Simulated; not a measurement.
# Settings and their price: liquid ZrO2 at 3073 K (114 atoms)

Density of this cell: 4.70 g/cm³. The cell holds 114 atoms: 76 O and 38 Zr. Its edges and angles: a = 11.827 Å, b = 11.827 Å, c = 11.827 Å, α = 90.0°, β = 90.0°, γ = 90.0°. 114 atoms (76 O, 38 Zr) placed at random at 4.46 g/cm³, melted at 4500 K for 20 ps at fixed volume with the Morse and Coulomb pair potential with partial charges (Pedone, Malavasi, Menziani, Cormack and Segre, J. Phys. Chem. B 110, 11780 (2006)). Snapshot at the end of a hold of 20 ps at 3073 K and zero pressure.

Geometry: as built.

Reference run: Kohn-Sham DFT, PBE, PAW (set soft_2), plane waves, cutoff 420 eV, Γ point, fermi-dirac smearing of 0.05 eV.

```
r.m.s. force component                           : 1.424 eV/Å
pressure                                         : -9.597 GPa
gap (highest filled to lowest empty level) : 1.492 eV
SCF cycles                                       : 13
time                                             : 12 s on 8 threads of Intel Xeon 6975P-C (Granite Rapids), shared host
```

**Question.** The same geometry is run again with each of these changes. How far do the results move, and how long does each run take?
- own harder PAW set (930 eV)
- k-mesh 2×2×2
- functional LDA
- cutoff 600 eV
- functional PBEsol
- dispersion D4
- scf.occupations.width = 0.025

Differences are against the plane-wave reference (Kohn-Sham DFT, PBE, PAW (set soft_2), plane waves), whose r.m.s. force component is 1.42 eV/Å. Energies are set beside the reference only for runs with its functional, potentials and electron count. The program adds a Pulay correction for the finite basis to its stress, so pressure follows the cutoff otherwise than in a code without one. Times are for 8 threads of Intel Xeon 6975P-C (Granite Rapids), shared host. The reference's time includes grids, which some other runs skip.

```csv
run,"Δ force, r.m.s. (meV/Å)",share of r.m.s. force (%),Δ energy (meV/atom),Δ pressure (GPa),Δ gap (eV),cycles,time,host memory (GiB)
reference,-,-,-,-,-,13,12 s,2.7
own harder PAW set (930 eV),2.21,0.156,-,-0.0156,-3.0e-4,17,40 s,7.9
k-mesh 2×2×2,8.65,0.608,-0.321,-1.0e-4,-0.0327,13,2.2 min,12
functional LDA,154,10.8,-,-8.55,-0.0543,13,11 s,2.6
cutoff 600 eV,1.37,0.096,-3.92,-0.0109,2.0e-4,13,18 s,4.2
functional PBEsol,85.0,5.97,-,-4.71,-0.0224,13,12 s,2.7
dispersion D4,18.2,1.28,-,-2.02,0,13,12 s,2.7
scf.occupations.width = 0.025,0,0,0,0,0,13,11 s,2.7
```

Scf.occupations.width = 0.025 had no effect here: forces stay within 0.002 meV/Å and the energy within 0.002 meV/atom. Among the changes of functional, dispersion, potentials or spin set against this reference, functional LDA moves the forces most, by 154 meV/Å r.m.s. (11 %). Among numerical settings that move the forces the force difference runs from 1.4 meV/Å (cutoff 600 eV) to 8.7 meV/Å (k-mesh 2×2×2). 

[Logs are printed without paths, hosts, clocks, repeated set-up lines and the standing remarks that a program may print on its own settings, such as how far it seeks lower states.]

[Hosts, paths, dates, database ids (printed as entryN), source tags and the programs' standing remarks are cut or masked in the printed files.]
